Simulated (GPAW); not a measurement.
# Bands by layer and vacuum level of the (110) face of bcc Na (6-atom slab), part 2 of 2

How far below the vacuum do the levels of the (110) face of bcc Na (6-atom slab) lie, and where along the normal do they sit?

GPAW 26.7.0; DFT, PBEsol, PAW datasets of GPAW, plane waves, scalar-relativistic.

So far, work function, upper face (eV): step 2 (relaxing the atoms) 2.79; step 3 (layer-resolved bands, DOS and potential) 2.79.

## Step 4: Before relaxation

The unrelaxed cell shows how much of the result comes from relaxation.

run.py

```python
import json
import numpy as np
from ase import Atoms
from ase.parallel import paropen
from gpaw import GPAW, PW, FermiDirac, Mixer, MixerDif, setup_paths

setup_paths.insert(0, '.')
atoms = Atoms(['Na', 'Na', 'Na', 'Na', 'Na', 'Na'],
              cell=[[3.708321, 0.0, 0.0], [-4.944428, 3.496238, 0.0], [0.0, 0.0, 28.139156]],
              scaled_positions=[[1.0, 1.0, 0.769005], [1.0, 0.5, 0.661403], [1.0, 1.0, 0.553801], [1.0, 0.5, 0.446199], [1.0, 1.0, 0.338597], [1.0, 0.5, 0.230995]],
              pbc=(True, True, True))
params = dict(mode=PW(420),
              xc='PBEsol',
              kpts={'size': (18, 18, 1), 'gamma': True},
              occupations=FermiDirac(0.05),
              nbands=-14,
              maxiter=200,
              txt='gs.txt',
              mixer=Mixer(0.05, 8, 80))
atoms.calc = calc = GPAW(**params)
atoms.get_potential_energy()
ef = calc.get_fermi_level()
nk, ns = len(calc.get_ibz_k_points()), calc.get_number_of_spins()
out = dict(free=atoms.get_potential_energy(force_consistent=True), ef=ef, nel=calc.get_number_of_electrons(), cell=atoms.cell[:], frac=atoms.get_scaled_positions(wrap=False),
           eig=[[calc.get_eigenvalues(k, s) for k in range(nk)] for s in range(ns)], forces=atoms.get_forces(apply_constraint=False))
out['v'] = calc.get_electrostatic_potential().mean(axis=(0, 1))
out['site_potential'] = calc.get_atomic_electrostatic_potentials()
dos = calc.dos(shift_fermi_level=False)
e = ef + np.arange(-30, 12, 0.05)
out['e'], out['dos'] = e - ef, dos.raw_dos(e, width=0.15)
kpts = [[0.5, 0.0, 0.0], [0.458333, 0.0, 0.0], [0.416667, 0.0, 0.0], [0.375, 0.0, 0.0], ..., [0.025, 0.025, 0.0]]  # list cut here
bands = calc.fixed_density(kpts=kpts, symmetry='off', txt='bands.txt', convergence={'bands': -3})
out['band_e'] = [[bands.get_eigenvalues(k, s) for k in range(len(kpts))] for s in range(ns)]
bands.write('bands.gpw', mode='all')
with paropen('out.json', 'w') as f:
    json.dump(out, f, default=lambda a: a.tolist())
```

On the command line:

```console
$ gpaw-setup -f PBEsol Na > setup.log
$ OMP_NUM_THREADS=1 mpirun -n 4 gpaw python run.py > run.log
```

Elapsed: 2.7 min, on 4 MPI ranks of AMD EPYC 9R45, shared host.

This step gave:

```
free energy               : -8.079 eV
Fermi energy              : -0.8753 eV
work function, upper face : 2.826 eV
work function, lower face : 2.826 eV
DOS at the Fermi level    : 3.293 states/eV/cell
```

A(k,E), total over k along the path and E. Zero: Fermi level.

Ten even steps from '_' (0.0 eV⁻¹) to '@' (7.2 eV⁻¹), each cell a mean:
```
----**##--::______::----++--::::____**====--::______..----++
--##--++..::::::::::----__==++--::::::----==::::::::::::==..
++**@@--::__::::::__::========____::::--==..__..::::....====
##%%**..::..______....==++==::::::__----==....________..::++
++--::::..::::..::..::--..==--..::::..**--::..::....::..::::
____::::::..__..__::..::%%++::____..::==::................**
______::....::::::....::##==::::::::--::--::....::::....::++
______::......____..::--__::--::::----__::::....____....::::
______..::::..::....::..____--------______--::..::::..::::__
________--..::::::::::..______....________::::::::::::::::__
________..==::..::--::____________________..--::....::--____
__________::----::--________________________..------==..____
____________::==--____________________________..==--..______
____________________________________________________________
____________________________________________________________
____________________________________________________________
____________________________________________________________
____________________________________________________________
____________________________________________________________
____________________________________________________________
____________________________________________________________
____________________________________________________________
```
Columns: k along the path (Å⁻¹) from 0 to 5.53 (not evenly spaced); rows upwards: E (eV) from -7.7 to 3.18.

Peaks of A(k,E) at the labelled points: for each region the eleven nearest the zero at most, each over 6 % of that point's highest, and the highest may be left out; weight and spread sum the levels within three half widths or 0.3 eV, so near peaks share levels. Peaks of the spectral function, the first 40 of 103 rows:

```tsv
point	weight on	E (eV)	A (1/eV)	weight near the peak	rms spread of levels (eV)
(½,0)	total	0.82	6.609	2	0.116
(½,0)	total	1.04	7.185	3	0.182
(½,0)	total	1.26	7.448	4	0.185
(½,0)	total	1.46	9.252	3	0.111
(½,0)	total	1.5	9.075	3	0.111
(½,0)	total	1.98	9.352	2	0.032
(½,0)	total	2.56	6.908	2	0.105
(½,0)	total	2.76	6.667	2	0.105
(½,0)	top	0.82	0.456	0.239	0.101
(½,0)	top	1.04	1.216	0.296	0.141
(½,0)	top	1.26	0.583	0.65	0.194
(½,0)	top	1.46	1.991	0.472	0.079
(½,0)	top	1.98	2.21	0.475	0.032
(½,0)	top	2.56	1.61	0.435	0.105
(½,0)	top	2.76	1.348	0.435	0.105
(½,0)	middle	0.8	1.848	0.315	0.058
(½,0)	middle	1.04	0.35	0.614	0.219
(½,0)	middle	1.26	2.055	0.61	0.113
(½,0)	middle	1.44	1.884	0.589	0.099
(½,0)	middle	1.96	1.935	0.346	0.027
(½,0)	middle	2.56	0.563	0.279	0.092
(½,0)	middle	2.78	1.323	0.279	0.092
Γ	total	-3.06	6.52	2	0.131
Γ	total	-2.8	6.619	2	0.131
Γ	total	-2.36	6.514	1	0
Γ	total	-1.74	6.334	1	0
Γ	total	-0.96	6.278	1	0
Γ	total	-0.06	6.431	1	0
Γ	total	0.7	6.349	1	0
Γ	total	1.86	6.362	1	0
Γ	total	2.32	6.405	1	0
Γ	top	-3.06	0.436	0.241	0.114
Γ	top	-2.8	1.174	0.241	0.114
Γ	top	-2.36	1.616	0.25	0
Γ	top	-1.74	1.515	0.24	0
Γ	top	-0.96	1.307	0.208	0
Γ	top	-0.06	1.571	0.244	0
Γ	top	0.7	1.628	0.257	0
Γ	top	1.86	1.606	0.254	0
Γ	top	2.32	1.077	0.167	0
```

The planar mean, electrostatic potential oscillates, so the rows of the table below give means over windows of 3.02 Å about each position, cut where the curve ends. Its maxima inside the range that stand out by 2 % of the span (Å: eV): 8.0: 1.95, 11.0: 1.95, 14.1: 1.96, 17.1: 1.95, 20.1: 1.95. Its minima: 6.5: -3.34, 9.5: -3.21, 12.5: -3.20, 15.6: -3.20, 18.7: -3.21, 21.7: -3.34.

From the Fermi level. The planar mean, electrostatic potential by z; means over each step:

```tsv
z (Å)	planar mean, electrostatic potential (eV)
1.51	2.82
4.53	1.89
7.55	-0.128
10.57	-0.0879
13.59	-0.0838
16.61	-0.0867
19.63	-0.0908
22.65	0.222
25.67	2.80
```

The DOS by E, zero at the Fermi level; read off at these points:

```tsv
E (eV)	DOS (states/eV/cell)
-3.500	0
-3.250	0.022
-3.000	0.402
-2.750	0.902
-2.500	1.13
-2.250	1.52
-2.000	1.56
-1.750	1.91
-1.500	2.19
-1.250	2.06
-1.000	2.38
-0.750	2.72
-0.500	2.74
-0.250	2.74
0.000	3.25
0.250	3.31
0.500	3.56
0.750	3.85
0.850	4.05
1.000	3.91
1.250	3.85
1.500	3.60
1.750	3.95
2.000	4.35
2.250	4.66
2.450	5.47
2.500	5.44
2.750	4.96
3.000	4.59
3.250	4.89
```

Levels are drawn here with a half width of 0.05 eV, so heights of A(k,E) don't compare between steps with other widths.

Side by side:

```tsv
quantity	this run	base run	difference
work function, upper face (eV)	2.8263	2.7859	0.0404
work function, lower face (eV)	2.8263	2.7859	0.0404
DOS at the Fermi level (states/eV/cell)	3.293	3.041	0.252
```

The two runs differ clearly in the work function, upper face: 2.83 eV against 2.79 eV.

## Step 5: Other settings: mixer = [0.02, 5, 100]

This step: DFT, PBEsol, PAW datasets of GPAW, plane waves, scalar-relativistic; changed: mixer = [0.02, 5, 100] (GPAW 26.7.0).

Some settings are changed to see whether the read-outs move.

run.py

```python
import json
import numpy as np
from ase import Atoms
from ase.parallel import paropen
from gpaw import GPAW, PW, FermiDirac, Mixer, MixerDif, setup_paths

setup_paths.insert(0, '.')
atoms = Atoms(['Na', 'Na', 'Na', 'Na', 'Na', 'Na'],
              cell=[[3.708321, 0.0, 0.0], [-4.944428, 3.496238, 0.0], [0.0, 0.0, 28.139156]],
              scaled_positions=[[1.0, 1.0, 0.758424], [1.0, 0.5, 0.65613], [1.0, 1.0, 0.553801], [1.0, 0.5, 0.446199], [1.0, 1.0, 0.343896], [1.0, 0.5, 0.24155]],
              pbc=(True, True, True))
params = dict(mode=PW(420),
              xc='PBEsol',
              kpts={'size': (18, 18, 1), 'gamma': True},
              occupations=FermiDirac(0.05),
              nbands=-13,
              maxiter=200,
              txt='gs.txt',
              mixer=Mixer(0.02, 5, 100))
atoms.calc = calc = GPAW(**params)
atoms.get_potential_energy()
ef = calc.get_fermi_level()
nk, ns = len(calc.get_ibz_k_points()), calc.get_number_of_spins()
out = dict(free=atoms.get_potential_energy(force_consistent=True), ef=ef, nel=calc.get_number_of_electrons(), cell=atoms.cell[:], frac=atoms.get_scaled_positions(wrap=False),
           eig=[[calc.get_eigenvalues(k, s) for k in range(nk)] for s in range(ns)], forces=atoms.get_forces(apply_constraint=False))
out['v'] = calc.get_electrostatic_potential().mean(axis=(0, 1))
dos = calc.dos(shift_fermi_level=False)
e = ef + np.arange(-30, 12, 0.05)
out['e'], out['dos'] = e - ef, dos.raw_dos(e, width=0.15)
with paropen('out.json', 'w') as f:
    json.dump(out, f, default=lambda a: a.tolist())
```

Run time: 2.6 min. Hardware: 4 MPI ranks.

This step gave:

```yaml
free_energy: -8.100 eV
fermi_energy: -0.8667 eV
work_function_upper_face: 2.786 eV
work_function_lower_face: 2.786 eV
dos_at_the_fermi_level: 3.041 states/eV/cell
```

The DOS has structure finer than the step of the table below, so its rows give means over 0.25 eV, whole bins alone (the curve runs from -4.4 to 3.3 eV). Peaks (eV: height): 0.900: 4.12, 2.500: 5.60.

DOS against E, zero at the Fermi level; means over each step:

```tsv
E (eV)	DOS (states/eV/cell)
-3.75	0
-3.50	0.00235
-3.25	0.114
-3.00	0.542
-2.75	0.960
-2.50	1.15
-2.25	1.50
-2.00	1.61
-1.75	1.82
-1.50	2.16
-1.25	2.15
-1.00	2.29
-0.75	2.66
-0.50	2.72
-0.25	2.81
0.00	3.01
0.25	3.29
0.50	3.58
0.75	3.64
1.00	3.91
1.25	3.73
1.50	3.61
1.75	3.85
2.00	4.17
2.25	4.58
2.50	5.36
2.75	4.99
3.00	4.73
```

Side by side:

```tsv
quantity	this run	base run	difference
work function, upper face (eV)	2.786	2.7859	1.0e-4
work function, lower face (eV)	2.786	2.7859	1.0e-4
```

The work function move by 0.00 eV at most against the base run, and the converged energy is the same to the last digits.

## Step 6: What came out

| Item | Value |
| --- | --- |
| work function | 2.79 eV |

In words: The Fermi level of the (110) face of bcc Na (6-atom slab) lies 2.79 eV below the vacuum. No level with weight over 0.3 between −3.0 and 3.0 eV at the labelled points has over 36 % of its weight in the top region and under 6 % in the middle, the test used here for a surface state; levels near these limits can still be surface states of a thicker slab. With the starting positions, the work function moves from 2.79 to 2.83 eV. Small or evenly spaced maxima in the DOS and spectra can be ripples of the k-mesh or the slab's few quantum-well levels.

[Logs are printed without paths, hosts, clocks, repeated set-up lines and the standing remarks that a program may print on its own settings, such as how far it seeks lower states.]

[Hosts, paths, dates, database ids (printed as entryN), source tags and the programs' standing remarks are cut or masked in the printed files.]

[Maps of the electrostatic potential energy from the unnamed code leave out the sawtooth potential of an applied field or a dipole correction, so their vacuum need not be flat; work functions include it.]
